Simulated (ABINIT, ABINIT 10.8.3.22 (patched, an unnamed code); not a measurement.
# NaCl (Fm-3m): G0W0 with ABINIT, start to end

Wanted: ground state, empty states, screening and self-energy for NaCl (Fm-3m).

Main program and level: ABINIT 10.8.3.22 (patched build); PBE and many-body steps on it, plane waves.

The database entry behind the starting cell differs from later determinations by our own check (an axis about 0.4 % short against later determinations), so it need not match the best structure at ambient conditions.

## (1) The structure

Symmetry: Fm-3m, No. 225, cubic system. Conventional cell: a = 5.620 Å, b = 5.620 Å, c = 5.620 Å, α = 90.00°, β = 90.00°, γ = 90.00°. Nearest to Na lie 6 Cl at 2.81 Å. Nearest to Cl lie 6 Na at 2.81 Å. Farther neighbours and most contacts between anions are not listed.

The cell and positions come from the Crystallography Open Database and are kept as given unless a step says otherwise.

## (2) Ground state

This step: ABINIT 10.8.3.22 (patched build); DFT, PBE, plane waves, norm-conserving pseudopotentials.

The ground-state density comes first.

run.abi reads:

```
acell 3*1.0 Angstrom
rprim 
  0.000000000000 2.810000000000 2.810000000000
  2.810000000000 0.000000000000 2.810000000000
  2.810000000000 2.810000000000 0.000000000000
ntypat 2
znucl 11 17
natom 2
typat 1 2
xred 
  0.000000000000 0.000000000000 0.000000000000
  0.500000000000 0.500000000000 0.500000000000
pp_dirpath "pseudos"
pseudos "Na.upf, Cl.upf"
ecut 38
ngkpt 6 6 6
nshiftk 1
shiftk 0 0 0
kptopt 1
chksymbreak 0
nband 13
occopt 1
tolvrs 1e-10
nstep 60
prtwf 0
optforces 0
optstress 0
indata_prefix "in"
outdata_prefix "out"
tmpdata_prefix "tmp"
```

The run is started by

```sh
$ abinit run.abi > log
```

Numbers of over 12 decimals in the logs are rounded to 6 here.

Output:

```text
.Version 10.8.3.22 of ABINIT. v10.8.2 released Aug 2026.

 Symmetries : space group Fm -3 m (#225); Bravais cF (face-center cubic)
================================================================================
 Values of the parameters that define the memory need of the present run
     intxc =       0    ionmov =       0      iscf =       7    lmnmax =       6
     lnmax =       6     mgfft =      45  mpssoang =       3    mqgrid =    3001
     natom =       2  nloc_mem =       1    nspden =       1   nspinor =       1
    nsppol =       1      nsym =      48    n1xccc =    2501    ntypat =       2
    occopt =       1   xclevel =       2
-    mband =          13        mffmem =           1         mkmem =          16
       mpw =        3377          nfft =       91125          nkpt =          16
================================================================================
  Rough estimation (10% accuracy) of disk space for files :
================================================================================

--------------------------------------------------------------------------------
------------- Echo of variables that govern the present computation ------------
--------------------------------------------------------------------------------
 -outvars: echo values of preprocessed input variables --------
            acell      1.8897261259E+00  1.8897261259E+00  1.8897261259E+00 Bohr

      chksymbreak           0
             ecut      3.80000000E+01 Hartree
-          fftalg         112

              ixc     -101130
              kpt      0.00000000E+00  0.00000000E+00  0.00000000E+00
                       1.66666667E-01  0.00000000E+00  0.00000000E+00
                       3.33333333E-01  0.00000000E+00  0.00000000E+00
                       5.00000000E-01  0.00000000E+00  0.00000000E+00
                       1.66666667E-01  1.66666667E-01  0.00000000E+00
                       3.33333333E-01  1.66666667E-01  0.00000000E+00
                       5.00000000E-01  1.66666667E-01  0.00000000E+00
                      -3.33333333E-01  1.66666667E-01  0.00000000E+00
                      -1.66666667E-01  1.66666667E-01  0.00000000E+00
   [... 5 further rows ...]
                      -3.33333333E-01  3.33333333E-01  1.66666667E-01
                      -3.33333333E-01  5.00000000E-01  1.66666667E-01
         kptrlatt        6    0    0      0    6    0      0    0    6
          kptrlen      4.50579507E+01
P           mkmem          16
            natom           2
            nband          13
            ngfft          45      45      45
             nkpt          16
            nstep          60
             nsym          48
           ntypat           2
              occ      2.000000  2.000000  2.000000  2.000000  2.000000  2.000000
                       2.000000  2.000000  0.000000  0.000000  0.000000  0.000000
                       0.000000
        optforces           0
        optstress           0
            prtwf           0
            rprim      0.0000000000E+00  2.8100000000E+00  2.8100000000E+00
[...]
spgroup         225

           tolvrs      1.00000000E-10

             xred      0.0000000000E+00  0.0000000000E+00  0.0000000000E+00
[...]
znucl       11.00000   17.00000

================================================================================

 chkinp: Checking input parameters for consistency.

================================================================================
== DATASET  1 ==================================================================
-   mpi_nproc: 1, omp_nthreads: -1 (-1 if OMP is not activated)

--- !DatasetInfo
iteration_state: {dtset: 1, }
dimensions: {natom: 2, nkpt: 16, mband: 13, nsppol: 1, nspinor: 1, nspden: 1, mpw: 3377, }
cutoff_energies: {ecut:  38.0, pawecutdg:  -1.0, }
electrons: {nelect:   1.60000000E+01, charge:   0.00000000E+00, occopt:   1.00000000E+00, tsmear:   1.00000000E-02, }

 Real(R)+Recip(G) space primitive vectors, cartesian coordinates (Bohr,Bohr^-1):
 R(1)=  0.0000000  5.3101304  5.3101304  G(1)= -0.0941596  0.0941596  0.0941596
 R(2)=  5.3101304  0.0000000  5.3101304  G(2)=  0.0941596 -0.0941596  0.0941596
 R(3)=  5.3101304  5.3101304  0.0000000  G(3)=  0.0941596  0.0941596 -0.0941596
 Unit cell volume ucvol=  2.9946465E+02 bohr^3
 Angles (23,13,12)=  6.00000000E+01  6.00000000E+01  6.00000000E+01 degrees

 getcut: wavevector=  0.0000  0.0000  0.0000  ngfft=  45  45  45
         ecut(hartree)=     38.000   => boxcut(ratio)=   2.11142

--- Pseudopotential description ------------------------------------------------
- Na Generated using ONCVPSP code by D. R. Hamann
- 11.00000   9.00000  171031                  znucl, zion, pspdat
12 -101130 1 -1 1992                          pspcod,pspxc,lmax,lloc,mmax
     nproj     2     2     0
  pspatm : epsatm=    9.36084378
         --- l  ekb(1:nproj) -->
[...]
pspatm: atomic psp has been read  and splines computed

- Cl Generated using ONCVPSP code by D. R. Hamann
- 17.00000   7.00000  171031                  znucl, zion, pspdat
12 -101130 2 -1 1028                          pspcod,pspxc,lmax,lloc,mmax
     nproj     2     2     2
  pspatm : epsatm=    9.12776517
         --- l  ekb(1:nproj) -->
[...]
2   -2.938609   -0.805455
 pspatm: atomic psp has been read  and splines computed

   2.95817743E+02                                ecore*ucvol(ha*bohr**3)
--------------------------------------------------------------------------------

_setup2: Arith. and geom. avg. npw (full set) are    3353.282    3353.266

================================================================================

--- !BeginCycle
iteration_state: {dtset: 1, }
solver: {iscf: 7, nstep: 60, nline: 4, wfoptalg: 0, }
tolerances: {tolvrs: 1.00E-10, }

     iter   Etot(hartree)      deltaE(h)  residm     vres2
 ETOT  1  -62.210141125567    -6.221E+01 1.442E-01 1.103E+02
 ETOT  2  -62.245036518895    -3.490E-02 1.735E-03 9.286E+00
 ETOT  3  -62.246103774476    -1.067E-03 3.238E-04 4.789E-01
 ETOT  4  -62.246123365856    -1.959E-05 5.804E-05 4.443E-02
 ETOT  5  -62.246124953470    -1.588E-06 3.161E-05 2.052E-03
 ETOT  6  -62.246125381955    -4.285E-07 1.100E-05 3.957E-05
 ETOT  7  -62.246125384849    -2.894E-09 4.661E-05 3.905E-07
 ETOT  8  -62.246125384857    -7.944E-12 2.216E-05 1.135E-08
 ETOT  9  -62.246125384855     2.082E-12 7.450E-05 3.136E-11

 At SCF step    9       vres2   =  3.14E-11 < tolvrs=  1.00E-10 =>converged.

--- !ResultsGS
iteration_state: {dtset: 1, }
comment   : Summary of ground state results
lattice_vectors:
- [  0.0000000,   5.3101304,   5.3101304, ]
- [  5.3101304,   0.0000000,   5.3101304, ]
- [  5.3101304,   5.3101304,   0.0000000, ]
lattice_lengths: [   7.50966,    7.50966,    7.50966, ]
lattice_angles: [ 60.000,  60.000,  60.000, ] # degrees, (23, 13, 12)
lattice_volume:   2.9946465E+02
convergence: {deltae:  2.082E-12, res2:  3.136E-11, residm:  7.450E-05, diffor:  0.000E+00, }
etotal    :  -6.22461254E+01
entropy   :   0.00000000E+00
fermie    :  -1.97941144E-02
cartesian_stress_tensor: null
pressure_GPa: null
xred      :
- [  0.0000E+00,   0.0000E+00,   0.0000E+00, Na]
- [  5.0000E-01,   5.0000E-01,   5.0000E-01, Cl]
cartesian_forces: null
force_length_stats: {min: null, max: null, mean: null, }

 Integrated electronic density in atomic spheres:
 ------------------------------------------------
 Atom  Sphere_radius  Integrated_density
    1        2.00000          7.93502278
    2        2.00000          5.09664831
================================================================================

 ----iterations are completed or convergence reached----

 Mean square residual over all n,k,spin=   35.874E-08; max=  74.497E-06
 reduced coordinates (array xred) for    2 atoms
       0.000000000000      0.000000000000      0.000000000000
       0.500000000000      0.500000000000      0.500000000000
 rms dE/dt=  0.0000E+00; max dE/dt=  0.0000E+00; dE/dt below (all hartree)
    1       0.000000000000      0.000000000000      0.000000000000
    2       0.000000000000      0.000000000000      0.000000000000

 cartesian coordinates (angstrom) at end:
    1      0.000000     0.000000     0.000000
    2      2.810000     2.810000     2.810000
 length scales=  1.889726125908  1.889726125908  1.889726125908 bohr
              =  1.000000000000  1.000000000000  1.000000000000 angstroms
 prteigrs : about to open file out_EIG
 Fermi (or HOMO) energy (hartree) =  -0.01979   Average Vxc (hartree)=  -0.30314
 Eigenvalues (hartree) for nkpt=  16  k points:
 kpt#   1, nband= 13, wtk=  0.00463, kpt=  0.0000  0.0000  0.0000 (reduced coord)
  -1.81703   -0.78519   -0.78519   -0.78519   -0.48579   -0.01979   -0.01979   -0.01979
   0.16946    0.38673    0.38673    0.38673    0.46359
 prteigrs : prtvol=0 or 1, do not print more k-points.

--- !EnergyTerms
iteration_state     : {dtset: 1, }
comment             : Components of total free energy in Hartree
kinetic             :  3.34862313071808E+01
hartree             :  2.06310918540452E+01
xc                  : -1.14207246721135E+01
Ewald energy        : -3.45254426906187E+01
psp_core            :  9.87821926770297E-01
local_psp           : -5.87905077046435E+01
non_local_psp       : -1.26145954054759E+01
total_energy        : -6.22461253848553E+01
total_energy_eV     : -1.69380336016306E+03
band_energy         : -9.59497912475699E+00

== END DATASET(S) ==============================================================
================================================================================

 -outvars: echo values of variables after computation  --------
           etotal     -6.2246125385E+01
            nband          13
             nkpt          16
          spgroup         225
 [... the other variables as echoed above ...]

 Calculation completed.
```

The job ended after 18 s (1 MPI rank of Intel Xeon Platinum 8375C at 2.90GHz (Ice Lake), shared host; peak memory 0.09 GiB).

Numbers from this step:

* total energy: -1693.8034 eV
* gap: 5.150 eV
* k of the valence top: 0, 0, 0
* k of the conduction bottom: 0, 0, 0
* least direct gap: 5.150 eV

The gap is direct, at Γ.

[end of part 1 of 3]

[Paths, hosts, dates, memory and timing lines, banners, echoed tables and standing remarks are left out of the program output.]

[Logs are printed without paths, hosts, clocks, repeated set-up lines and the standing remarks that a program may print on its own settings, such as how far it seeks lower states.]

[Runs of the session that timed out or met a known fault of the program may be left out.]

[Hosts, paths, dates, database ids (printed as entryN), source tags and the programs' standing remarks are cut or masked in the printed files.]

[G0W0 gaps are taken among the corrected bands and points alone; a level outside them can change the order at an edge.]

[Where the unnamed code stands beside ABINIT at settings called matched, ABINIT's density can come from a denser mesh and the files from another edition; pairs whose starting gaps differed by over 0.03 eV were left out, so agreement reads better than it is.]
